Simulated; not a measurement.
# AlN: second-harmonic generation and kin

Aim: the second-order susceptibility of AlN, which has no centre of inversion. The cell comes from an older database entry, whose edges can differ from later determinations, mostly by under a per cent.

Main program and level: unnamed code; DFT, PBE, plane-wave PAW, default files, scalar-relativistic, independent-particle optical response without local fields.

The database entry behind the starting cell differs from later determinations by our own check (inner coordinate u about 0.002 short), so it need not match the best structure at ambient conditions.

## 1. Starting point

The structure is hexagonal, space group P6_3mc (No. 186). The conventional cell has a = 3.113 Å, b = 3.113 Å, c = 4.981 Å, α = 90.00°, β = 90.00°, γ = 120.00°. Nearest to Al lie 4 N at 1.89 Å. Nearest to N lie 4 Al at 1.89 Å. Farther neighbours and most contacts between anions are not listed.

## 2. Ground state and bands

The self-consistent density comes first; it also tells whether there is a gap, which decides the occupations and the need for a Drude term.

This step: DFT, PBE, plane-wave PAW, default files, scalar-relativistic, ground state.

input.yaml

```yaml
crystal:
  lattice:
    - [3.113, 0.0, 0.0]
    - [-1.5565, 2.695937082, 0.0]
    - [0.0, 0.0, 4.981]
  atoms:
    - { symbol: Al, position: [0.6666666667, 0.3333333333, 0.5] }
    - { symbol: Al, position: [0.3333333333, 0.6666666667, 0.0] }
    - { symbol: "N", position: [0.6666666667, 0.3333333333, 0.88] }
    - { symbol: "N", position: [0.3333333333, 0.6666666667, 0.38] }
kpoints:
  mp_grid: { grid: [8, 8, 5] }
  band_path:
    path:
      - [[0.0, 0.0, 0.0], [0.5, 0.0, 0.0], [0.33333333, 0.33333333, 0.0], [0.0, 0.0, 0.0], [0.0, 0.0, 0.5], [0.5, 0.0, 0.5], [0.33333333, 0.33333333, 0.5], [0.0, 0.0, 0.5]]
      - [[0.5, 0.0, 0.5], [0.5, 0.0, 0.0]]
      - [[0.33333333, 0.33333333, 0.0], [0.33333333, 0.33333333, 0.5]]
    npoints: 6
scf:
  occupations: { method: fermi_dirac, width: 0.05 }
  n_extra_bands: 8
hamiltonian:
  xc: pbe
  pseudopotentials: { kind: paw }
output:
  forces: true
  stress: true
  populations: true
  write_bands: true
  write_density: true
  write_potential: true
  elf: true
  volumetric_format: npy
```

Started as:

```bash
dft run input.yaml --threads 4 --pin off --max-ram 8192MiB --backend cpu --events-out ev --progress --plain --runs-dir out
```

Numbers of over 12 decimals in the logs are rounded to 6 here.

Output:

```text
[...]
Crystal: 4 atoms, lattice volume = 41.803 Å³
Basis set: ecut = 420 eV, 809 PW (Γ), exchange–correlation on 48×48×72 points (8 copies of the dense FFT grid, shifted against one another)
Bands: 16, of which v1, the nominal top of the filled ones, is band 8 counted from 1 (7 counted from 0)
[...]
Space group: P63mc (ITA 186), of the structure as read, at distance tolerance 3.5e-5 Å
k-points: 30 of 320 (time reversal used)
[...]
preconditioner: auto → none  [insulator: Δε(μ)=4.209 eV  Ē_g=15.377 eV  σ=0.050 eV  W_gap=1.00  n_scr=2 (ndim 8)  ℏωp=23.0 eV  f_vac=0.000  D(μ)=0.00/eV (n_scr^D=0)  ε∞_Penn≈3.2]
[...]
SCF 1 converged in 6 iterations: F = -1848.497550 eV  dr2 = 9.11e-12
[...]
SCF converged after 6 iterations
Free energy (F): -1848.497550 eV
[...]
Fermi energy:    9.245801 eV
[...]
```

The job ended after 1.2 s (4 threads of Intel Xeon Platinum 8375C at 2.90GHz (Ice Lake), shared host; peak memory 0.43 GiB; 3.8 s of CPU time).

Read-outs, printed or worked out from the files:

```
free energy                  : -1848.4975 eV
Fermi energy                 : 9.246 eV
gap by band count            : 4.213 eV
electrons                    : 16
symmetry operations          : 12
pressure                     : 3.722 GPa
gap on the k-mesh            : 4.213 eV
volume                       : 41.80 Å³
gap on the path              : 4.213 eV
least direct gap on the path : 4.213 eV
```

There is a gap, 4.21 eV on the path. The cell is left with a pressure of 3.7 GPa and forces up to 0.13 eV/Å, as it stands unrelaxed at this level.

## 3. Spectrum

With the density converged, the vertical transitions are summed over the zone.

This step: DFT, PBE, plane-wave PAW, default files, scalar-relativistic, independent-particle optical response without local fields.

input.yaml, the sections that differ from step 2:

```yaml
kpoints:
  mp_grid: { grid: [8, 8, 5] }
scf:
  occupations: { method: fixed }
output:
  optics:
    e_range: [0, 22]
    de: 0.05
    sigma: 0.2
    nscf_kmesh: { grid: [12, 12, 7] }
    bands: { spectra_wanted_up_to: 22 }
# crystal, hamiltonian: as in step 2
```

Output:

```text
[...]
Crystal: 4 atoms, lattice volume = 41.803 Å³
Basis set: ecut = 420 eV, 809 PW (Γ)
Bands: 12, of which v1, the nominal top of the filled ones, is band 8 counted from 1 (7 counted from 0)
Symmetry: 12 space group operations
[...]
k-points: 30 of 320 (time reversal used)
[...]
SCF iter   1: F=—  HF=-1848.497351 eV  |F-HF|=—  |Δ(HF+E_count)|=         —  Δρ=8.31e-4  dr2=1.41e-4  ethr=1.77e-3  ⟨swp⟩=5.0  Hψ=1993  notcnv=0  defer=53
[...]
SCF iter   7: F=-1848.497750 eV  HF=-1848.497750 eV  |F-HF|=4.55e-13  |Δ(HF+E_count)|=  2.61e-11  Δρ=5.41e-8  dr2=7.17e-13  ethr=1.00e-12  ⟨swp⟩=3.4  Hψ=1330  notcnv=0
SCF 1 converged in 7 iterations: F = -1848.497750 eV  dr2 = 7.17e-13
[...]
NSCF: frozen V_eff on 76 k-points
[...]
output.optics: what the bands over the 33 summed would add to eps1, eps2 and the energy-loss function is held between a lower and an upper bound (8 Lanczos steps). eps1, eps2 and their loss function (loss_summed_bands) are given on every row as the summed bands alone make them. Along an axis, on a row where the two bounds hold the loss function to about 1 % of the greater of itself and 0.5 % of |1/eps|, its cell (loss_completed) is given, with the completed eps1 and eps2 that it is formed of (a cell that is left empty reads nan in the table and null in the record). The two bounds hold it so along every axis on all 441 rows up to 22.000 eV. [rest of the remark cut]
SCF converged after 7 iterations
Free energy (F): -1848.497750 eV
[...]
Internal energy: -1848.497750 eV  (E = F + TS)
E sigma→0 (E₀):  -1848.497750 eV
Fermi energy:    7.119498 eV
[...]
--- Band table (eV; the first three rows and the last of 30) ---
  k-point 0: bands = [... 4 lower, 6.2906, 6.9399, 6.9399, 7.1195, 11.3324, 13.7884, 17.7301, 18.2932]
  k-point 1: bands = [... 4 lower, 6.3493, 6.3493, 6.8744, 6.8744, 12.0017, 13.8769, 17.4953, 18.2558]
  k-point 2: bands = [... 4 lower, 6.5062, 6.5062, 6.7067, 6.7067, 13.1399, 13.8473, 17.2791, 17.9078]
  k-point 29: bands = [... 4 lower, 3.3945, 3.9905, 6.0589, 6.3090, 13.6156, 14.4321, 15.5065, 15.7888]
```

The job ended after 15 s (4 threads; peak memory 0.73 GiB; 55 s of CPU time).

Read-outs, printed or worked out from the files:

* electronic dielectric constant ε∞, mean over x, y and z (by symmetry where fewer were run): 4.652
* absorption onset, first axis (α over 10⁴ cm⁻¹, or the direct gap if that lies higher): 4.336 eV
* main peak of Im epsilon, first axis: 7.939 eV
* least direct gap on the mesh: 4.213 eV
* bands summed: 33
* spectra valid up to: 31.20 eV
* program's estimate of the k-sum error in Im epsilon: 0.06 %
* electrons in the f-sum: 12.62

The Im ε has structure finer than the step of the table below, so its rows give means over 1 eV, whole bins alone (the curve runs from 0 to 22 eV). Peaks (eV: height): E ∥ x or y 8.0: 9.49, 10.8: 6.81, 11.8: 5.77; E ∥ z 6.8: 9.90, 9.8: 7.10, 11.8: 7.19.

Table of Im ε by photon energy; means over each step:

```
photon energy (eV)  E ∥ x or y  E ∥ z
                 3           0      0
                 4      0.0455  0.121
                 5       0.768  0.880
                 6        2.31   3.89
                 7        6.68   9.34
                 8        8.51   5.70
                 9        5.45   4.38
                10        4.43   6.14
                11        5.48   4.56
                12        5.50   5.93
                13        4.58   4.10
                14        2.95   2.50
                15        1.80   1.94
                16        1.20   1.20
                17       0.889  0.884
                18       0.480  0.465
                19       0.410  0.421
                20       0.324  0.391
                21       0.294  0.365
```

## 4. Second-order susceptibility

The static χ(2) follows from first-order wave functions by the 2n+1 theorem, local fields included.

This step: DFT, PBE, plane-wave PAW, default files, scalar-relativistic, static second-order response by perturbation theory.

input.yaml: that of step 3 with these lines changed.

```diff
@@ -17,8 +17,3 @@
   pseudopotentials: { kind: paw }
-output:
-  optics:
-    e_range: [0, 22]
-    de: 0.05
-    sigma: 0.2
-    nscf_kmesh: { grid: [12, 12, 7] }
-    bands: { spectra_wanted_up_to: 22 }
+dielectric:
+  raman: true
```

Output:

```text
[...]
Crystal: 4 atoms, lattice volume = 41.803 Å³
Basis set: ecut = 420 eV, 809 PW (Γ), exchange–correlation on 48×48×72 points (8 copies of the dense FFT grid, shifted against one another)
Bands: 12, of which v1, the nominal top of the filled ones, is band 8 counted from 1 (7 counted from 0)
[...]
k-points: 93 of 320 (irreducible under 2 space group operations, time reversal used)
[...]
SCF 1 converged in 6 iterations: F = -1848.497550 eV  dr2 = 2.21e-11
[...]
DFPT response loops at Γ: preconditioner auto → none (the input reference at scf.mixing.eps_inf says where Resta's filter doesn't serve); β = 0.50; Broyden in place of MSR1
[...]
Bands: 9, of which v1, the nominal top of the filled ones, is band 8 counted from 1 (7 counted from 0)
k-points: 224 of 1568 (irreducible under 4 space group operations, time reversal used)
[...]
SCF 1 converged in 5 iterations: F = -1848.499690 eV  dr2 = 7.24e-12
[...]
SCF converged after 6 iterations
Free energy (F): -1848.497550 eV
[...]
Fermi energy:    7.119595 eV
[...]
ε∞ (high-frequency dielectric tensor):
[...]
solved inside a basis spanned on kpoints, on 14×14×8 k-points: ε∞ is read to err by 1.5e-2, Z* by 1.1e-2 e (field_mesh: kpoints solves on kpoints); Z* is corrected for what the basis lacks
[...]
```

Elapsed: 1.7 min, on 4 threads; peak memory 1.7 GiB.

Numbers from this step:

| Item | Value |
| --- | --- |
| largest chi(2) component at low energy | 8.084 pm/V |

Static second-order susceptibility; symmetry ties some of these components together. Chi2, by row:

```
component  χ(2) (pm/V)  d (pm/V)
      xxz         -0.1     -0.05
      yyz         -0.1     -0.05
      zzz        -8.08     -4.04
```

## 5. Summary of results

| Property | Result |
| --- | --- |
| gap on the path | 4.21 eV |
| least direct gap on the path | 4.21 eV |
| electronic dielectric constant ε∞, mean over x, y and z (by symmetry where fewer were run) (independent particles) | 4.65 |
| absorption onset, first axis (α over 10⁴ cm⁻¹, or the direct gap if that lies higher) | 4.34 eV |
| main peak of Im epsilon, first axis | 7.94 eV |
| largest chi(2) component at low energy (second-order susceptibility) | 8.08 pm/V |

The largest component at low energy is 8.08 pm/V. In the base spectrum excitons and phonon-assisted transitions are missing, and so are local fields; PBE gaps are as a rule too small, which pulls the onset down and ε∞ up. In the base run ε includes the program's bounded estimate of what the bands above those summed add.

[Logs are printed without paths, hosts, clocks, repeated set-up lines and the standing remarks that a program may print on its own settings, such as how far it seeks lower states.]

[Hosts, paths, dates, database ids (printed as entryN), source tags and the programs' standing remarks are cut or masked in the printed files.]
